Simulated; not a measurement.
# Yb (Fm-3m): phonons against volume, part 2 of 4

Aim: how the vibrations of Yb shift with volume, and the expansion that follows.

DFT PBE, scalar-relativistic, plane waves, PAW.

So far. Step 2 (A first coarse run): The start is under -2.1 GPa at this level and looks like an insulator or semiconductor on this mesh. Step 5 (Tight relaxation): The residual pressure is -2.3e-4 GPa, small enough for phonons.

**6. Phonons, V/V0 1**

The same q-mesh and k-mesh are kept at every volume, so that much of their error can cancel in the differences.

input.yaml

```yaml
crystal:
  lattice:
    - [0.0, 2.6117915783, 2.6117915783]
    - [2.6117915783, 0.0, 2.6117915783]
    - [2.6117915783, 2.6117915783, 0.0]
  atoms:
    - { symbol: Yb, position: [0.0, 0.0, 0.0] }
kpoints:
  mp_grid: { grid: [16, 16, 16] }
hamiltonian:
  xc: pbe
scf:
  occupations: { method: gaussian, width: 0.1 }
output:
  eigenvalues: true
phonons:
  method: dfpt
  qmesh: [4, 4, 4]
  temperatures: { t_max: 1000, t_step: 50 }
  qpath:
    path:
      - [[0.0, 0.0, 0.0], [0.5, 0.0, 0.5], [0.625, 0.25, 0.625]]
      - [[0.375, 0.375, 0.75], [0.0, 0.0, 0.0], [0.5, 0.5, 0.5], [0.5, 0.25, 0.75], [0.5, 0.0, 0.5]]
    npoints: 10
```

Run with:

```sh
$ dft run input.yaml --threads 4 --pin off --max-ram 8192MiB --backend cpu --events-out ev --progress --plain --runs-dir out
```

Numbers of over 12 decimals in the logs are rounded to 6 here.

Log:

```text
[...]
Crystal: 1 atoms, lattice volume = 35.632 Å³
Basis set: ecut = 420 eV, 725 PW (Γ), exchange–correlation on 50×50×50 points (8 copies of the dense FFT grid, shifted against one another)
Bands: 16, of which v1, the nominal top of the filled ones, is band 12 counted from 1 (11 counted from 0)
Symmetry: 48 space group operations
k-points: 145 of 4096
[...]
SCF iter   1: F=—  HF=-13795.041810 eV  |F-HF|=—  |Δ(HF+E_count)|=         —  Δρ=1.34e-2  dr2=5.27e-2  ethr=1.77e-3  ⟨swp⟩=5.2  Hψ=11267  notcnv=0
[...]
SCF iter  11: F=-13795.028869 eV  HF=-13795.028869 eV  |F-HF|=7.28e-12  |Δ(HF+E_count)|=    0.00e0  Δρ=1.71e-7  dr2=7.68e-12  ethr=1.00e-12  ⟨swp⟩=6.2  Hψ=11545  notcnv=0
SCF 1 converged in 11 iterations: F = -13795.028869 eV  dr2 = 7.68e-12
[...]
NSCF: frozen V_eff on 145 k-points
WARN: eigensolver did not converge in 7 slots of this pass, the one above among them; of largest residual over every band (k=16): 1 band(s) unlocked (lowest unlocked band 15, counted from 0; max residual 6.59e-4 eV among the unlocked bands, 6.59e-4 eV over every band); of lowest unlocked band (k=16): band 15
[...]
DFPT response loops at q = (0, 0, 0) (fractional): preconditioner auto → Kerker (q_TF=auto, 2.554 Å⁻¹) (partly filled bands, converged f_vac=0.000); β = 1.00, the filter's whole step (`scf.mixing.beta` (0.50) is not read by the response loops under this deck's `scf.mixing.preconditioner`; to damp them name `kerker` or `kerker_dos`, under which they read `scf.mixing.beta`, and type it under 1.00, their step now; both keys bind the ground state too); Broyden in place of MSR1
[...]
SCF converged after 11 iterations
Free energy (F): -13795.028869 eV
[...]
Internal energy: -13795.024758 eV  (E = F + TS)
E sigma→0 (E₀):  -13795.026814 eV
Entropy (-TS):   -0.004111 eV (-4.111 meV/atom)
Fermi energy:    10.781663 eV
[...]
--- Band table (eV; the first three rows and the last of 145) ---
  k-point 0: bands = [... 8 lower, 10.3796, 10.4758, 10.4758, 10.4758, 13.6481, 13.6481, 13.6481, 15.8016]
  k-point 1: bands = [... 8 lower, 10.3818, 10.4705, 10.4705, 10.4760, 13.5208, 13.6967, 13.6967, 15.7408]
  k-point 2: bands = [... 8 lower, 10.3882, 10.4564, 10.4564, 10.4764, 13.1910, 13.8158, 13.8158, 15.6124]
  k-point 144: bands = [... 8 lower, 10.4011, 10.4011, 10.4371, 10.7694, 11.5700, 11.5700, 13.6385, 17.8571]
--- Phonons (Γ-DFPT): 1 representative perturbation + reference (Σ response iterations 3) ---
  ASR residual: 1.645e-4 → 0.000e0 eV/Å²; symmetrization residual: 1.007e-10 eV/Å²
  ASR residual per site (eV/Å²): 1.64e-4
  Γ frequencies (cm⁻¹): 0.00 0.00 0.00
--- Phonons (arbitrary-q DFPT): 8 irreducible q on the 4×4×4 mesh ---
  q = [0.0000, 0.0000, 0.0000] (star 1, of the zone-centre solve; hermiticity 3.77e-9, symmetrization 6.12e-7): 0.00 0.00 0.00
  q = [0.0000, 0.0000, 0.2500] (star 8, 1 solved perturbation on 2176 of 4096 k-point pairs; hermiticity 1.03e-12, symmetrization 3.15e-11): 30.52 30.52 62.08
[...]
q = [0.0000, 0.2500, 0.2500] (star 6, 2 solved perturbations in 1808 linear systems a pass and spin channel, the states on 1160 of 4096 k-point pairs; hermiticity 3.94e-13, symmetrization 4.47e-12): 49.26 49.26 59.28
[...]
sum rule: each row above includes the acoustic sum rule's correction from the zone centre's row sums; it moved no ω² by more than (0.51 cm⁻¹)²
  mesh force constants: q→R imaginary residual 0.00e0; ASR residual 1.645e-4 → 0.000e0 eV/Å²; symmetrization residual 2.665e-15 eV/Å²
  interpolated dispersion: 62 rows × 3 modes
  density of states and harmonic sums: on the 20×20×20 q-mesh, interpolated from the force constants of a 4×4×4 supercell (no non-analytic term)
  largest difference from the sums on the solved wave vectors: F 1.57e-2 eV, S 1.97e-5 and C_V 4.01e-6 eV/K
  zero-point energy: 0.011586 eV/cell   skipped modes (ω ≤ 0): 3   left out of the sums: 1.25e-4 of the cell's modes: C_V's classical limit lies that fraction below 3 k_B per atom; for a crystal, a wire or a layer, F and S can be off by more, and a phonons.interpolated_qmesh denser along its periods is the remedy for the sampling
```

Run time: 5.5 min. Hardware: 4 threads of Arm Neoverse V1, shared host; peak memory 4.4 GiB; 21 min of CPU time.

This step gave:

* Γ frequencies: 0, 0, 0 cm⁻¹ (negative: imaginary)
* lowest frequency on the path: 0 cm⁻¹
* zero-point energy: 0.01159 eV/cell
* highest frequency: 92.5 cm⁻¹
* Debye temperature from the second moment: 120 K

No LO-TO term. Phonon branches along the path, in cm⁻¹:

```
    point  branch 1  branch 2  branch 3
        Γ         0         0         0
  halfway        49        49        59
        X        71        71        92
  halfway        69        72        91
        U        63        76        86
jump to K        63        76        86
  halfway        30        53        67
        Γ         0         0         0
  halfway        30        30        62
        L        46        46        86
  halfway        53        65        85
        W        63        82        82
  halfway        67        74        90
        X        71        71        92
```

The phonon branches as a text plot (rows in cm⁻¹):

```
     91 |           *****                                     ***
     87 |         **     **                     ********    **
     83 |                  *                   *        ****
     79 |        *         ****               *            **
     75 |               *** *  *                        *    *
     71 |       *   ****     **              *         *      ***
     67 |         **   **       *                            **
     64 |        *       **    *            *         *  ****
     60 |      *                                     *  *
     56 |       *          *     *                  *  *
     52 |                   *   *          *         **
     48 |    ***                                  ***
     44 |                    **  ***           ****
     40 |    **                           *   *
     37 |   *                  *             *
     33 |   *                     ***
     29 |                       *        *  *
     25 |  *                               *
     21 |  *                     *  *
     17 |                         ** *    *
     13 | *                          *  **
     10 | *                         *
      6 |                            *  *
      2 |*                            **
         Γ           X  U|K            Γ         L        W     X
```

Tetrahedra on 20 20 20, mean over bins of 1 cm⁻¹. Phonon density of states against wavenumber; read off at these points:

```
wavenumber (cm⁻¹)  phonon density of states (1/cm⁻¹/cell)
              0.5                                       0
              2.5                                  5.0e-5
              5.5                                  2.2e-4
              7.5                                  7.8e-4
             10.5                                 0.00153
             12.5                                 0.00229
             15.5                                 0.00355
             17.5                                 0.00444
             20.5                                 0.00613
             22.5                                 0.00731
             25.5                                 0.00962
             27.5                                  0.0111
             30.5                                  0.0138
             32.5                                  0.0157
             35.5                                  0.0196
             37.5                                  0.0223
             40.5                                  0.0276
             42.5                                  0.0323
             45.5                                  0.0464
             47.5                                  0.0513
             50.5                                  0.0537
             52.5                                  0.0555
             55.5                                  0.0579
             57.5                                  0.0595
             60.5                                  0.0626
             62.5                                  0.0644
             65.5                                  0.0541
             67.5                                  0.0519
             70.5                                   0.051
             72.5                                  0.0516
             75.5                                  0.0503
             77.5                                  0.0475
             80.5                                  0.0476
             82.5                                  0.0660
             85.5                                   0.131
             87.5                                  0.0276
             90.5                                  0.0127
             92.5                                  9.5e-4
```

Harmonic. Thermo, by row:

```
T (K)  F_vib (meV/atom)  S (J/mol-atom/K)  C_V (J/mol-atom/K)
    0             11.59                 0                   0
   50              8.71             14.88               19.04
  100             -3.19             29.79               23.23
  150            -21.27             39.42               24.16
  200            -43.59             46.42                24.5
  250            -69.12              51.9               24.66
  300            -97.22             56.41               24.74
  350            -127.5             60.23               24.79
  400            -159.6             63.54               24.83
  450            -193.2             66.47               24.85
  500            -228.4             69.08               24.87
  550            -264.8             71.45               24.88
  600            -302.4             73.62               24.89
  650            -341.1             75.61                24.9
  700            -380.8             77.46                24.9
  750            -421.3             79.18               24.91
  800            -462.8             80.78               24.91
  850            -505.1              82.3               24.91
  900            -548.1             83.72               24.92
  950            -591.8             85.07               24.92
 1000            -636.2             86.34               24.92
```

Phonopy on the run's constants, 19x19x19 mesh, Gaussian sigma 2.0 cm⁻¹. Modes, Yb against wavenumber; read off at these points:

wavenumber (cm⁻¹), modes, Yb (1/cm⁻¹/cell) and a bar:
```
     -5.0     0.0000 
      0.0     0.0001 
      5.0     0.0005 
     10.0     0.0013 
     15.0     0.0037 #
     20.0     0.0055 ##
     25.0     0.0101 ####
     30.0     0.0131 #####
     35.0     0.0193 #######
     40.0     0.0269 ##########
     45.0     0.0434 ################
     50.0     0.0524 ####################
     55.0     0.0574 #####################
     60.0     0.0614 #######################
     60.9     0.0619 #######################
     65.0     0.0562 #####################
     70.0     0.0511 ###################
     75.0     0.0497 ###################
     80.0     0.0528 ####################
     84.0     0.0804 ##############################
     85.0     0.0786 #############################
     90.0     0.0178 #######
     95.0     0.0009 
    100.0     0.0000
```

No mode is imaginary beyond numerical noise at the solved wavevectors.

**7. A cell at another volume, V/V0 1.015**

Symmetry fixes every atom, so a single point at the scaled cell gives the energy and pressure of this member.

The cell differs from the one that the last finished run ended in (a 3.694 → 3.712 Å, b 3.694 → 3.712 Å, c 3.694 → 3.712 Å).

input.yaml, the sections that differ from step 6:

```yaml
crystal:
  lattice:
    - [0.0, 2.6247857801, 2.6247857801]
    - [2.6247857801, 0.0, 2.6247857801]
    - [2.6247857801, 2.6247857801, 0.0]
  atoms:
    - { symbol: Yb, position: [0.0, 0.0, 0.0] }
output:
  forces: true
  stress: true
  eigenvalues: true
# kpoints, hamiltonian, scf: as in step 6
# phonons: removed
```

Log:

```text
[...]
Crystal: 1 atoms, lattice volume = 36.167 Å³
Basis set: ecut = 420 eV, 725 PW (Γ), exchange–correlation on 50×50×50 points (8 copies of the dense FFT grid, shifted against one another)
Bands: 16, of which v1, the nominal top of the filled ones, is band 12 counted from 1 (11 counted from 0)
Symmetry: 48 space group operations
[...]
k-points: 145 of 4096
[...]
SCF iter   1: F=—  HF=-13795.041525 eV  |F-HF|=—  |Δ(HF+E_count)|=         —  Δρ=1.31e-2  dr2=5.15e-2  ethr=1.77e-3  ⟨swp⟩=5.3  Hψ=11229  notcnv=0
[...]
SCF iter   8: F=-13795.028391 eV  HF=-13795.028391 eV  |F-HF|=1.21e-8  |Δ(HF+E_count)|=   4.73e-7  Δρ=9.18e-6  dr2=2.87e-8  ethr=4.17e-10  ⟨swp⟩=4.8  Hψ=11077  notcnv=0
SCF 1 converged in 8 iterations: F = -13795.028391 eV  dr2 = 2.87e-8
[...]
SCF converged after 8 iterations
Free energy (F): -13795.028391 eV
[...]
Internal energy: -13795.024243 eV  (E = F + TS)
E sigma→0 (E₀):  -13795.026317 eV
Entropy (-TS):   -0.004148 eV (-4.148 meV/atom)
Fermi energy:    10.598132 eV
[...]
--- Stress (GPa, compression-positive) ---
       -0.283554       0.000000       0.000000
        0.000000      -0.283554      -0.000000
        0.000000      -0.000000      -0.283554
  P = ⅓ Tr σ = -0.2836 GPa (-2.836 kbar)
--- Band table (eV; the first three rows and the last of 145) ---
  k-point 0: bands = [... 8 lower, 10.2005, 10.2939, 10.2939, 10.2939, 13.4515, 13.4515, 13.4515, 15.5725]
  k-point 1: bands = [... 8 lower, 10.2026, 10.2887, 10.2887, 10.2940, 13.3254, 13.4992, 13.4992, 15.5128]
  k-point 2: bands = [... 8 lower, 10.2088, 10.2750, 10.2750, 10.2944, 12.9983, 13.6164, 13.6164, 15.3867]
  k-point 144: bands = [... 8 lower, 10.2212, 10.2212, 10.2561, 10.5929, 11.3766, 11.3766, 13.4073, 17.5941]
```

The job ended after 1.6 s (4 threads; peak memory 0.37 GiB).

Numbers from this step:

```
pressure        : -0.2836 GPa
volume per atom : 36.17 Å³
```

The run ends at a pressure of -0.28 GPa.

**8. Phonons, V/V0 1.015**

The same q-mesh and k-mesh are kept at every volume, so that much of their error can cancel in the differences.

input.yaml, the sections that differ from step 7:

```yaml
output:
  eigenvalues: true
phonons:
  method: dfpt
  qmesh: [4, 4, 4]
  temperatures: { t_max: 1000, t_step: 50 }
  qpath:
    path:
      - [[0.0, 0.0, 0.0], [0.5, 0.0, 0.5], [0.625, 0.25, 0.625]]
      - [[0.375, 0.375, 0.75], [0.0, 0.0, 0.0], [0.5, 0.5, 0.5], [0.5, 0.25, 0.75], [0.5, 0.0, 0.5]]
    npoints: 10
# crystal, kpoints, hamiltonian, scf: as in step 7
```

Log:

```text
[...]
Crystal: 1 atoms, lattice volume = 36.167 Å³
Basis set: ecut = 420 eV, 725 PW (Γ), exchange–correlation on 50×50×50 points (8 copies of the dense FFT grid, shifted against one another)
Bands: 16, of which v1, the nominal top of the filled ones, is band 12 counted from 1 (11 counted from 0)
Symmetry: 48 space group operations
k-points: 145 of 4096
[...]
k-point 144: bands = [... 8 lower, 10.2212, 10.2212, 10.2561, 10.5929, 11.3766, 11.3766, 13.4073, 17.5942]
[...]
ASR residual: 6.035e-5 → 0.000e0 eV/Å²; symmetrization residual: 5.881e-11 eV/Å²
  ASR residual per site (eV/Å²): 6.03e-5
  Γ frequencies (cm⁻¹): 0.00 0.00 0.00
--- Phonons (arbitrary-q DFPT): 8 irreducible q on the 4×4×4 mesh ---
[...]
interpolated dispersion: 62 rows × 3 modes
[...]
[key lines of the parts left out:]
SCF converged after 12 iterations
Free energy (F): -13795.028391 eV
Fermi energy:    10.598142 eV
```

Elapsed: 5.7 min, on 4 threads; peak memory 4.4 GiB.

No LO-TO term. The phonon branches at the labelled points (cm⁻¹):

```
    point  branch 1  branch 2  branch 3
        Γ         0         0         0
  halfway        49        49        58
        X        70        70        91
  halfway        68        71        89
        U        62        75        85
jump to K        62        75        85
  halfway        29        52        66
        Γ         0         0         0
  halfway        30        30        61
        L        45        45        84
  halfway        53        64        84
        W        62        81        81
  halfway        66        73        88
        X        70        70        91
```

The phonon branches as a text plot (rows in cm⁻¹):

```
     89 |           *****                                     ***
     85 |         **     **                      *******    **
     81 |                  *                   **       ****
     77 |        *         ****               *            **
     74 |               *** *  *                        *    **
     70 |       *   ****     **              *         *       **
     66 |         **   **       *                     *      **
     62 |        *       **    *            *            ****
     59 |      *           *                         *  *
     55 |       *                *                  *  *
     51 |                   *   *          *       * **
     47 |    ***                                  ***
     43 |                    **  ***           ***
     40 |    **                           *   *
     36 |   *                  *             *
     32 |   *                     ***       *
     28 |                       *        *
     25 |  *                     *  *      *
     21 |  *                              *
     17 |                         ** *
     13 | *                          *  **
      9 | *                         *
      6 |                            *  *
      2 |*                            **
         Γ           X  U|K            Γ         L        W     X
```

No mode is imaginary beyond numerical noise at the solved wavevectors.

**9. Single point at a scaled cell, V/V0 0.985**

Symmetry fixes every atom, so a single point at the scaled cell gives the energy and pressure of this member.

The cell differs from the one that the last finished run ended in (a 3.712 → 3.675 Å, b 3.712 → 3.675 Å, c 3.712 → 3.675 Å).

input.yaml, the sections that differ from step 8:

```yaml
crystal:
  lattice:
    - [0.0, 2.598666776, 2.598666776]
    - [2.598666776, 0.0, 2.598666776]
    - [2.598666776, 2.598666776, 0.0]
  atoms:
    - { symbol: Yb, position: [0.0, 0.0, 0.0] }
output:
  forces: true
  stress: true
  eigenvalues: true
# kpoints, hamiltonian, scf: as in step 8
# phonons: removed
```

Log:

```text
[...]
Crystal: 1 atoms, lattice volume = 35.098 Å³
Basis set: ecut = 420 eV, 701 PW (Γ), exchange–correlation on 50×50×50 points (8 copies of the dense FFT grid, shifted against one another)
Bands: 16, of which v1, the nominal top of the filled ones, is band 12 counted from 1 (11 counted from 0)
Symmetry: 48 space group operations
[...]
k-points: 145 of 4096
[...]
--- Band table (eV; the first three rows and the last of 145) ---
  k-point 0: bands = [... 8 lower, 10.5635, 10.6627, 10.6627, 10.6627, 13.8501, 13.8501, 13.8501, 16.0371]
  k-point 1: bands = [... 8 lower, 10.5658, 10.6572, 10.6572, 10.6629, 13.7216, 13.8995, 13.8995, 15.9751]
  k-point 2: bands = [... 8 lower, 10.5723, 10.6426, 10.6426, 10.6633, 13.3890, 14.0208, 14.0208, 15.8444]
  k-point 144: bands = [... 8 lower, 10.5860, 10.5860, 10.6230, 10.9511, 11.7693, 11.7693, 13.8759, 18.1275]
[key lines of the parts left out:]
SCF converged after 8 iterations
Free energy (F): -13795.028372 eV
Fermi energy:    10.969818 eV
P = ⅓ Tr σ = 0.3019 GPa (3.019 kbar)
```

Run time: 1.5 s. Hardware: 4 threads; peak memory 0.37 GiB; 5.2 s of CPU time.

The run ends at a pressure of 0.30 GPa.

(Continued in part 3 of 4.)

[Logs are printed without paths, hosts, clocks, repeated set-up lines and the standing remarks that a program may print on its own settings, such as how far it seeks lower states.]

[Hosts, paths, dates, database ids (printed as entryN), source tags and the programs' standing remarks are cut or masked in the printed files.]

[A step with changed settings may run another functional than the one named; its input shows which.]

[Pressures of single members of a volume series are the stress at the run's cutoff; with an incomplete basis they can lie off −dE/dV of the same runs, and they are not shown converged.]
